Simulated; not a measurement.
# Charge state −1 of Te_H in AlH3 (R-3c), part 2 of 2

One charge state (−1) of a substitutional impurity in AlH3 (R-3c), run in a cell of 64 host atoms with 1 H taken out and 1 Te put in.

Plane-wave PAW DFT, r2SCAN; relaxation and single points of a defect supercell at fixed charge in a uniform background.

So far: Starting point; Relaxing the atoms, r2SCAN.

### Step 3. Single point

Level of this step: plane-wave PAW DFT, r2SCAN; single point of a charged defect supercell on the structure relaxed with r2SCAN; PAW set soft_1.

Defect states can disperse in a cell of this size, so the energy is taken again at a 2×2×2 shifted mesh, on the relaxed structure. This run also reports how far each state near the gap is spread.

The sampling is now a 2×2×2 shifted mesh.

qm1.point/input.yaml reads:

```yaml
crystal:
  checkpoint: "../qm1.relax_smeared.run"
  host: checkpoint
total_charge: -1
basis:
  ecutwfc: 500
  xc_grid: 2
hamiltonian:
  xc: r2scan
  pseudopotentials: { kind: paw, paw: { folder: soft_1 } }
kpoints:
  mp_grid: { grid: [2, 2, 2], shift: [0.5, 0.5, 0.5] }
scf:
  occupations: { method: fermi_dirac, width: 0.01 }
  max_iter: 80
output:
  forces: true
  eigenvalues: true
  charged_corrections:
    epsilon: [5.03, 5.03, 5.22]
    static_epsilon: [11.55, 11.55, 14.49]
    defect_position: [0.375, 0.561265, 0.688735]
  eigenstates: { localisation: true }
  populations: true
  band_densities: [{ bands: [v1, v1] }, { bands: [c1, c1] }]
  write_density: true
  write_potential: true
  volumetric_format: npy
  elf: true
checkpoint:
  read: "../qm1.relax_smeared.run"
  write: "../qm1.point.run"
  compress: false
  write_wavefunctions: false
  write_every: 100000
```

Started as:

```sh
$ dft run input.yaml --threads 4 --pin off --max-ram 7536MiB --backend cpu --events-out ev --progress --plain --runs-dir out
```

Numbers of over 12 decimals in the logs are rounded to 6 here.

The log of the run:

```text
[...]
crystal.checkpoint: the structure is that of <dir>, a `relax` run, at its step 13: its result, under r2scan at a charge of -1 e; 64 atoms read, 0 with a starting moment; crystal.structure_sha256 for this input is
[...]
Crystal: 64 atoms, lattice volume = 533.133 Å³
Basis set: ecut = 500 eV, 13517 PW (Γ), exchange–correlation on 144×144×144 points (8 copies of the dense FFT grid, shifted against one another)
Bands: 120, of which v1, the nominal top of the filled ones, is band 56 counted from 1 (55 counted from 0)
Symmetry: 1 space group operations
[...]
k-points: 4 of 8 (time reversal used)
[...]
SCF iter   6: F=-16386.392855 eV  HF=-16386.392855 eV  |F-HF|=2.58e-8  |Δ(HF+E_count)|=   1.28e-6  Δρ=3.19e-6  dr2=5.53e-8  dr2_τ=1.38e-9  ethr=8.93e-11  ⟨swp⟩=20.5  Hψ=4986  notcnv=0
SCF 1 converged in 6 iterations: F = -16386.392855 eV  dr2 = 5.53e-8
[...]
SCF converged after 6 iterations
Free energy (F): -16386.392855 eV
[...]
Internal energy: -16386.392855 eV  (E = F + TS)
E sigma→0 (E₀):  -16386.392855 eV
Fermi energy:    4.514297 eV
[...]
--- Forces (eV/Å), atoms counted from 1 ---
  atom   1  Al    -0.05360603     0.08135690    -0.03541566
  atom   2  Al     0.04829907     0.12631840    -0.02050842
  [... 10 atoms left out ...]
  atom  13  H     -0.02693377     0.18391798    -0.00283241
  [... 9 atoms left out ...]
  atom  23  H      0.00787468     0.10985218     0.02761719
  [... 1 atom left out ...]
  atom  25  Al     0.36514981    -0.15507345    -0.07158993
  [... 1 atom left out ...]
  atom  27  H     -0.08551284    -0.00695717    -0.01962785
  atom  28  Te    -0.00638983    -0.00217682    -0.00043192
  atom  29  H     -0.10186726     0.04568350    -0.02612192
  [... 1 atom left out ...]
  atom  31  H     -0.14654508     0.11439230     0.00432969
  [... 11 atoms left out ...]
  atom  43  H     -0.05774420     0.00902350     0.00271453
  [... 12 atoms left out ...]
  atom  56  H      0.04775978     0.07362377     0.02099279
  [... 1 atom left out ...]
  atom  58  Al    -0.04566718    -0.38997391     0.06926886
  [... 6 atoms left out ...]
  max |Σ_I F_I| component: 7.85e-5 eV/Å
[...]
F Makov-Payne    = n/a  (the rows are of the electrons' constant alone; dft place-levels tells what screens the charge)
[...]
--- Band table (eV) ---
[...]
[... further k-points left out ...]
--- Löwdin populations: 64 sites ---
  site symbol       q [e]
     0     Al      2.2148
     1     Al      2.2656
  [... 10 atoms left out ...]
    12      H      1.2640
  [... 9 atoms left out ...]
    22      H      1.2405
  [... 1 atom left out ...]
    24     Al      2.3661
  [... 1 atom left out ...]
    26      H      1.2425
    27     Te     16.1150
    28      H      1.2403
  [... 1 atom left out ...]
    30      H      1.2642
  [... 11 atoms left out ...]
    42      H      1.2557
  [... 12 atoms left out ...]
    55      H      1.2427
  [... 1 atom left out ...]
    57     Al      2.3656
  [... 6 atoms left out ...]
  spilling = 0.009177 (of n_electrons = 112.000000)
--- Band densities, each state counted as filled ---
  window                                       electrons  max residual (eV)  cut levels
  bands: [v1, v1]                               2.000000             1.9e-9           0
  bands: [c1, c1]                               2.000000             1.8e-4           0
```

Elapsed: 25 s, on 4 threads of Arm Neoverse V2, shared host; peak memory 2 GiB; 92 s of CPU time.

The column dr2 measures how far the density is from self-consistency, as an energy; F and HF (Harris–Foulkes) agree once it is small.

Under r2SCAN at a 2×2×2 shifted mesh the largest force component on this structure is 0.39 eV/Å, so it isn't at rest in these settings.

States next to the filling edge at the first k-point, on the run's own zero (eigenstates.tsv). The participation number counts the atoms that a state is spread over, of 64; bands count from 0.

```tsv
spin	band	energy (eV)	occupation	participation	largest share on	share
both	50	1.379	2.00	36.4	H51	0.05
both	51	1.441	2.00	34.7	H12	0.06
both	52	1.532	2.00	35.9	H31	0.06
both	53	2.816	2.00	10.0	Te28	0.27
both	54	2.977	2.00	7.6	Te28	0.34
both	55	3.684	2.00	6.5	Te28	0.36
both	56	5.293	0.00	47.4	Al18	0.04
both	57	5.953	0.00	54.3	H38	0.03
both	58	6.055	0.00	55.2	Al18	0.03
both	59	6.413	0.00	53.9	Al57	0.03
both	60	6.663	0.00	58.3	Al50	0.03
```

Under r2SCAN at the first k-point of a 2×2×2 shifted mesh, the highest filled state is spread over 7 of 64 atoms, and the lowest empty one, 1.61 eV above it, is spread over 47 of 64 atoms.

Valence electrons by atom (Löwdin), nearest atoms first, with the excess over far atoms of the same element, which can also hold differences between inequivalent host sites (the log counts sites from 0):

```tsv
atom	distance from the centre (Å)	electrons	excess
Te28	0.69	16.115	-
Al58	2.12	2.366	0.125
Al25	2.13	2.366	0.125
H23	2.48	1.240	-0.006
H27	2.49	1.243	-0.004
H56	2.49	1.243	-0.004
H29	2.49	1.240	-0.006
H13	2.82	1.264	0.017
```

Smooth density of the highest filled band in the bc plane at fractional x = 0.375, through the centre, with atoms of H and Te within 0.45 Å of it.

Ten even steps from '_' (0.00 Å⁻³) to '@' (0.15 Å⁻³), each cell a mean:
```
________________________________....________________
____________________........______..________________
______________________::----..______________________
________________....____::++==::____________________
________________..::..::**++++++::__________________
________________..--====@@%%--++==..________________
__________________..==++++--__::--::..______________
____________________::++++--____......______________
______________..______::====::______________________
________________..______..::::..____________________
____________________________..______________________
____________________________________________________
____________________________________________________
____________________________________________________
____________________________________________________
____________________________________________________
____________________________________________________
____________________________________________________
____________________________________________________
____________________________________________________
____________________________________________________
____________________________________________________
____________________________________________________
____________________________________________________
```
Columns run along b (9.4 Å), rows up along c (9.4 Å). Atoms in or near the plane, at fractional coordinates: H at (0.07, 0.18), H at (0.32, 0.12), H at (0.05, 0.70), H at (0.13, 0.93), H at (0.55, 0.20), H at (0.62, 0.43), Te at (0.48, 0.77), H at (0.82, 0.63).

Smooth density of the lowest empty band in the bc plane at fractional x = 0.375, through the centre, with atoms of H and Te within 0.45 Å of it.

Ten steps, logarithmic in the rise over the least value, from '0' (0.02 × 1e-2 Å⁻³) to '9' (1.50 × 1e-2 Å⁻³), each cell a mean:
```
68987654455677652112233213
46777544556788752211111112
34554335556899863122111122
44444345774589974123311123
55666556887799986334432134
56666667899999887445543124
66666667789998566446664224
56544455678987434446776324
66522233345677543335676435
77753111111345432224565335
78876421122234443222344225
78987532113445665421222114
68998643112346776532111002
36787653111235677542100000
23566543211123456532100011
44544321122221123321000012
46777542123333334443101122
46788875323455556666521333
55789987634556666788752355
76678999754566656789975467
88646899864566533688986468
99853678753566541467886458
89985456642466542246665347
89987545543566642123454225
```
Columns run along b (9.4 Å), rows up along c (9.4 Å). Atoms in or near the plane, at fractional coordinates: H at (0.07, 0.18), H at (0.32, 0.12), H at (0.05, 0.70), H at (0.13, 0.93), H at (0.55, 0.20), H at (0.62, 0.43), Te at (0.48, 0.77), H at (0.82, 0.63).

Electrostatic potential energy in the bc plane at fractional x = 0.375, through the centre, with atoms of H and Te within 0.45 Å of it. With pseudopotentials it is smooth inside the atoms' cores, unlike the true potential.

Ten even steps from '_' (-20 eV) to '@' (8 eV), each cell a mean:
```
%%##**##%%@@@@@@@@@@@@@@@@%%##****##@@@@@@@@@@@@@@@@
@@%%**++%%@@@@@@@@%%####%%%%%%%%####%%@@@@@@@@@@@@@@
@@@@##**##@@@@@@%%++::::--##%%@@%%%%@@@@@@@@@@@@@@@@
@@@@%%%%%%@@@@@@%%--______..++%%@@@@@@@@@@@@@@@@@@@@
@@@@%%%%##%%@@@@%%==__**%%==__++%%%%%%%%@@@@@@@@@@@@
####%%##****##%%%%##..--@@@@::..##%%%%%%%%@@@@@@@@%%
::..++**++==**##%%%%++..--**::__++%%######%%@@@@@@%%
++__::##**==++**%%@@%%**..______++%%%%####++##%%@@%%
##****%%##******##%%@@%%##++--==##%%@@%%%%**++##%%##
****##%%%%%%%%####%%@@%%%%%%##%%%%@@@@@@@@%%%%%%%%##
++++**##%%@@@@@@%%@@@@@@%%%%%%%%@@@@@@@@@@@@@@@@%%##
**++++##%%@@@@@@@@@@@@@@%%####%%%%@@@@@@@@@@@@@@@@%%
%%##**##%%@@@@@@@@@@@@@@@@%%####%%@@@@@@@@@@@@@@@@@@
@@%%****%%@@@@@@@@@@@@@@@@@@##++**%%@@@@@@@@@@@@@@@@
@@@@%%##%%@@@@@@@@@@@@@@@@@@%%##**%%@@@@@@@@@@@@@@@@
@@@@%%%%%%@@@@@@@@@@@@@@@@@@@@%%%%%%@@@@@@@@@@@@@@@@
@@@@%%####%%%%@@@@@@@@@@@@@@@@%%%%##%%%%@@@@@@@@@@@@
%%%%%%##****##%%@@@@@@@@%%****####****##%%@@@@@@@@@@
**::++##**++++##%%@@@@@@%%==__--##++++++##%%@@@@@@@@
##..__++##++++****%%@@%%%%##::..####++++**##%%@@%%%%
##**--**%%######++++%%%%######**%%%%##******##%%%%##
****##%%%%%%%%%%%%##%%%%##++++##%%%%%%%%%%%%%%%%%%##
++++**%%@@@@@@@@@@@@@@%%##++==++##%%@@@@@@@@@@@@%%##
**++**##%%@@@@@@@@@@@@@@%%##++++**%%@@@@@@@@@@@@@@%%
```
Columns run along b (9.4 Å; values clipped at the 3rd and 97th percentile), rows up along c (9.4 Å). Atoms in or near the plane, at fractional coordinates: H at (0.07, 0.18), H at (0.32, 0.12), H at (0.05, 0.70), H at (0.13, 0.93), H at (0.55, 0.20), H at (0.62, 0.43), Te at (0.48, 0.77), H at (0.82, 0.63).

From the caveats of place-levels on the r2SCAN run of this state at a 2×2×2 shifted mesh, each cut to its opening words:

- charge −1: it parts from the run at its places by a charge that spreads by about 1.4 Å along one vector (1.3 Å or more is wide), by its potential at epsilon [5.03, 5.03, [...]
- charge −1: its alignment with the host at atomic sites is doubtful: the cell is too small to show whether the defect's potential has decayed: take a larger one
- charge −1: its alignment with the host at atomic sites is doubtful: the bonds of the host's hydrogens, which are not read, differ in the charged cell from the host's by [...]
- charge −1: the host's ions (past the first shell or, of a walk that freed a part, those that it held) aren't shown at rest: they stand up to 0.468 Å off their sites, 2.89 [...]
- charge −1: its sublattices stand up to 0.0399 Å off the host's, which by the two runs' forces adds about +0.04 eV to its energy against the host's, and moves the band [...]

### Step 4. What came out

- charge: −1
- total moment: none, the run has no spin polarisation
- energy gained in the first finished relaxation of this state as set up: 18.12 eV, from the randomly displaced start
- largest displacement from the ideal sites: 0.69 Å
- neighbours of Te28: Al 2.44, Al 2.44, H 2.57, H 2.57, H 2.72, H 2.73, H 2.73, H 2.73 Å
- move of Te28 off its site: 0.69 Å
- highest filled state at the first k-point: spread over 7 of 64 atoms
- lowest empty state at the first k-point: 1.61 eV above it, spread over 47 of 64 atoms

**Reading.** At charge −1 the cell relaxes by 18.12 eV from its start (a figure that depends in part on that start) in its first finished relaxation; after the last one (r2SCAN) atoms stand up to 0.69 Å from the ideal sites; at the first k-point the highest filled state is spread over 7 of 64 atoms and the lowest empty one lies 1.61 eV above it. place-levels (r2SCAN) holds charge −1 at 0 μB, and puts (0/−1) at 2.62 eV above the valence top, with a gap of 3.05 eV. The energy fell by 18.116 eV from the randomly displaced start; against the sites as typed, Te28 ends farthest off, by 0.69 Å, once the mean shift is taken out. Te28 ends 0.69 Å from where it was put, so the defect's name tells the start alone. Against a neutral run at the same places, place-levels reads the difference in charge as wide (1.44 Å where it is widest against the cell, wide from 1.26 Å); the carrier so read can be that of either run. What this leaves open: the images are only 8.9 Å apart; r2SCAN makes the gap too small and tends to spread out bound carriers; spin–orbit coupling, which can matter with heavy atoms, is left out; force components of up to 0.39 eV/Å remain in a run at the final settings.

[Logs are printed without paths, hosts, clocks, repeated set-up lines and the standing remarks that a program may print on its own settings, such as how far it seeks lower states.]

[Hosts, paths, dates, database ids (printed as entryN), source tags and the programs' standing remarks are cut or masked in the printed files.]

[A defect's name tells the site on which it was built; relaxed atoms can leave that site.]

[For some hosts the program warned that the k-mesh of the response run may be too coarse for force constants and the static dielectric constant; such warnings are not shown here.]
